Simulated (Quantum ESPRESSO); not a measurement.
# How biaxial strain moves the moments of FeS2 (Marcasite)

Wanted: the trend of the moments of FeS2 (Marcasite) with biaxial strain.

Calculated with Quantum ESPRESSO 7.5; PBE with U = 4.5 eV on Fe d (ortho-atomic projectors); plane waves with GBRV 1.5 PBE potentials, no spin-orbit coupling.

## Step 1: The starting structure

The structure is orthorhombic, space group Pnnm (No. 58). Conventional cell: a = 4.445 Å, b = 5.425 Å, c = 3.386 Å, α = 90.00°, β = 90.00°, γ = 90.00°. Fe has 6 S at 2.24 to 2.25 Å nearest. Nearest to S lie 1 S at 2.21 Å and 3 Fe at 2.24 to 2.25 Å. Farther neighbours and most contacts between anions are not listed.

Coordinates:

```cif
data_structure
_symmetry_space_group_name_H-M 'Pnnm'
_symmetry_Int_Tables_number 58
_cell_length_a 4.4446
_cell_length_b 5.4246
_cell_length_c 3.3864
_cell_angle_alpha 90.000
_cell_angle_beta 90.000
_cell_angle_gamma 90.000
_cell_volume 81.65
loop_
_atom_site_label
_atom_site_type_symbol
_atom_site_symmetry_multiplicity
_atom_site_Wyckoff_symbol
_atom_site_fract_x
_atom_site_fract_y
_atom_site_fract_z
_atom_site_occupancy
Fe1 Fe 2 a 0.00000 0.00000 0.00000 1
S1 S 4 g 0.20040 0.37870 0.00000 1
```

The cell comes from the Crystallography Open Database.

## Step 2: Biaxial 0.96, ferro ++

Lengths in the Cartesian xy plane scale by the factor; z is kept. Atoms keep their fractional places. Seeded atoms are those given a starting moment.

pw.in

```
&CONTROL
  calculation = 'scf'
  prefix = 'pwscf'
  outdir = './tmp'
  pseudo_dir = './pseudo'
  disk_io = 'nowf'
  tprnfor = .true.
  tstress = .true.
/
&SYSTEM
  ibrav = 0
  nat = 6
  ntyp = 2
  ecutwfc = 40
  ecutrho = 280
  nbnd = 42
  occupations = 'smearing'
  smearing = 'fd'
  degauss = 0.00367493
  nspin = 2
  starting_magnetization(1) = 0.25
  starting_magnetization(2) = 0
/
&ELECTRONS
  conv_thr = 1.2d-08
  electron_maxstep = 150
  mixing_beta = 0.3
/
ATOMIC_SPECIES
Fe     55.8450 fe_pbe_v1.5.uspp.F.UPF
S      32.0600 s_pbe_v1.4.uspp.F.UPF
CELL_PARAMETERS angstrom
   4.2668160000    0.0000000000    0.0000000000
   0.0000000000    5.2076160000    0.0000000000
   0.0000000000    0.0000000000    3.3864000000
ATOMIC_POSITIONS crystal
Fe      0.0000000000    0.0000000000    0.0000000000
Fe      0.5000000000    0.5000000000    0.5000000000
S       0.2004000000    0.3787000000    0.0000000000
S       0.7996000000    0.6213000000    0.0000000000
S       0.7004000000    0.1213000000    0.5000000000
S       0.2996000000    0.8787000000    0.5000000000
K_POINTS automatic
6 6 6 0 0 0
HUBBARD {ortho-atomic}
U Fe-3d 4.5000
```

The run is started by

```console
OMP_NUM_THREADS=1 mpirun -n 2 pw.x -nk 2 -in pw.in > pw.out
```

Output:

```text
Program PWSCF v.7.5 starts

     Message from routine setup:
     using ibrav=0 with symmetry is DISCOURAGED, use correct ibrav instead

     K-points division:     npool     =       2
     Subspace diagonalization in iterative solution of the eigenvalue problem:

     bravais-lattice index     =            0
     lattice parameter (alat)  =       8.0631  a.u.
     unit-cell volume          =     507.7825 (a.u.)^3
     number of atoms/cell      =            6
     number of atomic types    =            2
     number of electrons       =        56.00
     number of Kohn-Sham states=           42
     kinetic-energy cutoff     =      40.0000  Ry
     charge density cutoff     =     280.0000  Ry
     scf convergence threshold =      1.2E-08
     mixing beta               =       0.3000
     number of iterations used =            8  plain     mixing
     Exchange-correlation=  SLA  PW   PBX  PBC
                           (   1   4   3   4   0   0   0)
     Hubbard projectors: ortho-atomic
     Hubbard parameters of DFT+U (Dudarev formulation) in eV:
     U(Fe-3d) =  4.5000

     Internal variables: lda_plus_u =T, lda_plus_u_kind = 0

     Internal variables: orbital_resolved =F, hub_pot_fix =F, apply_U = F

     celldm(1)=   8.063114  celldm(2)=   0.000000  celldm(3)=   0.000000
     celldm(4)=   0.000000  celldm(5)=   0.000000  celldm(6)=   0.000000

     crystal axes: (cart. coord. in units of alat)
               a(1) = (   1.000000   0.000000   0.000000 )
               a(2) = (   0.000000   1.220492   0.000000 )
               a(3) = (   0.000000   0.000000   0.793660 )

     reciprocal axes: (cart. coord. in units 2 pi/alat)
               b(1) = (  1.000000  0.000000  0.000000 )
               b(2) = (  0.000000  0.819342  0.000000 )
               b(3) = (  0.000000  0.000000  1.259986 )

     PseudoPot. # 1 for Fe read from file:
     fe_pbe_v1.5.uspp.F.UPF
     Pseudo is Ultrasoft + core correction, Zval = 16.0

     PseudoPot. # 2 for S  read from file:
     s_pbe_v1.4.uspp.F.UPF
     Pseudo is Ultrasoft + core correction, Zval =  6.0

     atomic species   valence    mass     pseudopotential
     Fe               16.00    55.84500     Fe( 1.00)
     S                 6.00    32.06000     S ( 1.00)

     Starting magnetic structure
     atomic species   magnetization
     Fe              0.250
     S               0.000

      8 Sym. Ops., with inversion, found ( 4 have fractional translation)

   Cartesian axes

     site n.     atom                  positions (alat units)
         1        Fe     tau(   1) = (   0.0000000   0.0000000   0.0000000  )
         2        Fe     tau(   2) = (   0.5000000   0.6102461   0.3968299  )
         3        S      tau(   3) = (   0.2004000   0.4622004   0.0000000  )
         4        S      tau(   4) = (   0.7996000   0.7582919   0.0000000  )
         5        S      tau(   5) = (   0.7004000   0.1480457   0.3968299  )
         6        S      tau(   6) = (   0.2996000   1.0724466   0.3968299  )

     number of k points=    64  Fermi-Dirac smearing, width (Ry)=  0.0037
                       cart. coord. in units 2pi/alat
        k(    1) = (   0.0000000   0.0000000   0.0000000), wk =   0.0046296
        k(    2) = (   0.0000000   0.0000000   0.2099976), wk =   0.0092593
        k(    3) = (   0.0000000   0.0000000   0.4199953), wk =   0.0092593
        k(    4) = (   0.0000000   0.0000000  -0.6299929), wk =   0.0046296
        k(    5) = (   0.0000000   0.1365569   0.0000000), wk =   0.0092593
        [... 59 further k-points ...]

     Dense  grid:    40129 G-vectors     FFT dimensions: (  48,  54,  36)

     Smooth grid:    17327 G-vectors     FFT dimensions: (  36,  40,  30)

     Check: negative core charge=   -0.000026
     Generating pointlists ...
     new r_m :   0.2078 (alat units)  1.6756 (a.u.) for type    1
     new r_m :   0.2056 (alat units)  1.6574 (a.u.) for type    2

     Initial potential from superposition of free atoms

     starting charge      53.9998, renormalised to      56.0000

     STARTING HUBBARD OCCUPATIONS:

     =================== HUBBARD OCCUPATIONS ===================
     ------------------------ ATOM    1 ------------------------
     Tr[ns(  1)] (up, down, total) =   5.00000  0.00000  5.00000
     Atomic magnetic moment for atom   1 =   5.00000
     [... lines left out ...]
     ------------------------ ATOM    2 ------------------------
     Tr[ns(  2)] (up, down, total) =   5.00000  0.00000  5.00000
     Atomic magnetic moment for atom   2 =   5.00000
     [... lines left out ...]
     Number of occupied Hubbard levels =   10.0000

     Atomic wfc used for Hubbard projectors are orthogonalized

     Starting wfcs are   42 randomized atomic wfcs

     Self-consistent Calculation

     iteration #  1     ecut=    40.00 Ry     beta= 0.30
     Davidson diagonalization with overlap
     ethr =  1.00E-02,  avg # of iterations =  6.3

     =================== HUBBARD OCCUPATIONS ===================
     ------------------------ ATOM    1 ------------------------
     Tr[ns(  1)] (up, down, total) =   4.75354  0.88723  5.64077
     Atomic magnetic moment for atom   1 =   3.86631
     [... lines left out ...]
     ------------------------ ATOM    2 ------------------------
     Tr[ns(  2)] (up, down, total) =   4.75354  0.88723  5.64077
     Atomic magnetic moment for atom   2 =   3.86631
     [... lines left out ...]
     Number of occupied Hubbard levels =   11.2815

     total energy              =    -596.14201920 Ry
     estimated scf accuracy    <       0.88437686 Ry

     total magnetization       =     7.51 Bohr mag/cell
     absolute magnetization    =     8.12 Bohr mag/cell

     iteration #  2     ecut=    40.00 Ry     beta= 0.30
     Davidson diagonalization with overlap
     ethr =  1.58E-03,  avg # of iterations =  2.1

     total energy              =    -596.37295760 Ry
     estimated scf accuracy    <       1.86375033 Ry

     total magnetization       =     4.14 Bohr mag/cell
     absolute magnetization    =     5.32 Bohr mag/cell

     [... further iterations left out ...]

     iteration # 34     ecut=    40.00 Ry     beta= 0.30
     Davidson diagonalization with overlap
     ethr =  8.07E-11,  avg # of iterations =  2.6

     total energy              =    -596.63581927 Ry
     estimated scf accuracy    <       0.00000002 Ry

     total magnetization       =     3.84 Bohr mag/cell
     absolute magnetization    =     4.41 Bohr mag/cell

     iteration # 35     ecut=    40.00 Ry     beta= 0.30
     Davidson diagonalization with overlap
     ethr =  3.07E-11,  avg # of iterations =  2.5

     Magnetic moment per site  (integrated on atomic sphere of radius R)
     atom   1 (R=0.208)  charge= 13.8334  magn=  1.9046
     atom   2 (R=0.208)  charge= 13.8334  magn=  1.9046
     atom   3 (R=0.206)  charge=  3.3849  magn= -0.0395
     atom   4 (R=0.206)  charge=  3.3849  magn= -0.0395
     atom   5 (R=0.206)  charge=  3.3849  magn= -0.0395
     atom   6 (R=0.206)  charge=  3.3849  magn= -0.0395

     End of self-consistent calculation

     =================== HUBBARD OCCUPATIONS ===================
     ------------------------ ATOM    1 ------------------------
     Tr[ns(  1)] (up, down, total) =   4.32713  2.28759  6.61472
     Atomic magnetic moment for atom   1 =   2.03955
     [... lines left out ...]
     ------------------------ ATOM    2 ------------------------
     Tr[ns(  2)] (up, down, total) =   4.32713  2.28759  6.61472
     Atomic magnetic moment for atom   2 =   2.03955
     [... lines left out ...]
     Number of occupied Hubbard levels =   13.2294

     Number of k-points >= 100: set verbosity='high' to print the bands.

     the Fermi energy is    15.0202 ev

!    total energy              =    -596.63581944 Ry
     estimated scf accuracy    <          4.9E-09 Ry
     smearing contrib. (-TS)   =      -0.00080589 Ry
     internal energy E=F+TS    =    -596.63501355 Ry

     The total energy is F=E-TS. E is the sum of the following terms:
     one-electron contribution =    -322.65206071 Ry
     hartree contribution      =     194.39531944 Ry
     xc contribution           =     -93.29992840 Ry
     ewald contribution        =    -375.48197972 Ry
     Hubbard energy            =       0.40363584 Ry

     total magnetization       =     3.84 Bohr mag/cell
     absolute magnetization    =     4.41 Bohr mag/cell

     convergence has been achieved in  35 iterations

     Forces acting on atoms (cartesian axes, Ry/au):

     atom    1 type  1   force =     0.00000000    0.00000000    0.00000000
     atom    2 type  1   force =     0.00000000    0.00000000    0.00000000
     atom    3 type  2   force =    -0.05245542    0.00528120   -0.00000000
     atom    4 type  2   force =     0.05245542   -0.00528120   -0.00000000
     atom    5 type  2   force =    -0.05245542   -0.00528120   -0.00000000
     atom    6 type  2   force =     0.05245542    0.00528120    0.00000000

     Total force =     0.105441     Total SCF correction =     0.000006

     Computing stress (Cartesian axis) and pressure

          total   stress  (Ry/bohr**3)                   (kbar)     P=      394.42
   0.00280880   0.00000000   0.00000000          413.19        0.00        0.00
   0.00000000   0.00269271   0.00000000            0.00      396.11        0.00
   0.00000000   0.00000000   0.00254222            0.00        0.00      373.97

=------------------------------------------------------------------------------=
   JOB DONE.
=------------------------------------------------------------------------------=
```

Wall time 3.3 min (2 MPI ranks of Intel Xeon 6975P-C (Granite Rapids), shared host); peak memory 0.51 GiB.

Spin moment in the atom's sphere by atom:

```
atom  spin moment in the atom's sphere (μB)
 Fe1                                   1.90
 Fe2                                   1.90
  S3                                  -0.04
  S4                                  -0.04
  S5                                  -0.04
  S6                                  -0.04
```

Numbers from this step:

```
smearing term TS       : 0.01096 eV
pressure               : 39.44 GPa
magnetization          : 3.839 μB
absolute magnetization : 4.407 μB
final state            : ferromagnetic
```

## Step 3: Biaxial 0.96, antiferro +-

Edit pw.in of step 2 so:

```diff
@@ -12,6 +12,6 @@
   nat = 6
-  ntyp = 2
+  ntyp = 3
   ecutwfc = 40
   ecutrho = 280
-  nbnd = 42
+  nbnd = 38
   occupations = 'smearing'
@@ -21,3 +21,4 @@
   starting_magnetization(1) = 0.25
-  starting_magnetization(2) = 0
+  starting_magnetization(2) = -0.25
+  starting_magnetization(3) = 0
 /
@@ -29,3 +30,4 @@
 ATOMIC_SPECIES
-Fe     55.8450 fe_pbe_v1.5.uspp.F.UPF
+Fe1    55.8450 fe_pbe_v1.5.uspp.F.UPF
+Fe2    55.8450 fe_pbe_v1.5.uspp.F.UPF
 S      32.0600 s_pbe_v1.4.uspp.F.UPF
@@ -36,4 +38,4 @@
 ATOMIC_POSITIONS crystal
-Fe      0.0000000000    0.0000000000    0.0000000000
-Fe      0.5000000000    0.5000000000    0.5000000000
+Fe1     0.0000000000    0.0000000000    0.0000000000
+Fe2     0.5000000000    0.5000000000    0.5000000000
 S       0.2004000000    0.3787000000    0.0000000000
@@ -45,2 +47,3 @@
 HUBBARD {ortho-atomic}
-U Fe-3d 4.5000
+U Fe1-3d 4.5000
+U Fe2-3d 4.5000
```

Output:

```text
     [... lines left out ...]
Program PWSCF v.7.5 starts
     [... lines left out ...]
     number of atoms/cell      =            6
     [... lines left out ...]
     number of electrons       =        56.00
     number of Kohn-Sham states=           38
     kinetic-energy cutoff     =      40.0000  Ry
     charge density cutoff     =     280.0000  Ry
     scf convergence threshold =      1.2E-08
     [... lines left out ...]
      4 Sym. Ops., with inversion, found
     [... lines left out ...]
     number of k points=    80  Fermi-Dirac smearing, width (Ry)=  0.0037
     [... lines left out ...]
     iteration # 84     ecut=    40.00 Ry     beta= 0.30
     [... lines left out ...]
[key lines of the parts left out:]
total energy              =    -596.62856563 Ry
total magnetization       =     0.01 Bohr mag/cell
```

It took 7.8 min on 2 MPI ranks; peak memory 0.55 GiB.

Residual by cycle:

cycle, log10 residual and a bar from the least value:
```
        1        1.1 ##############################
        8       -1.4 ##############
       16       -1.3 ###############
       23       -1.2 ###############
       31       -1.6 #############
       38       -1.2 ###############
       46       -1.2 ################
       53        0.2 ########################
       61       -1.0 #################
       68       -1.2 ###############
       76       -0.9 ##################
       83       -3.6
```

The run was cut off at its time limit.

After 83 cycles the residual stands at 2.7e-4.

(Part 1 of 2 ends here.)

[Logs and program files are shortened in this print: banners, set-up blocks, solver, clock and traceback lines can be left out without a mark of their own.]

[Logs are printed without paths, hosts, clocks, repeated set-up lines and the standing remarks that a program may print on its own settings, such as how far it seeks lower states.]

[Hosts, paths, dates, database ids (printed as entryN), source tags and the programs' standing remarks are cut or masked in the printed files.]

[Where a cell is said to come from a database of computed structures, the database is the Materials Project.]
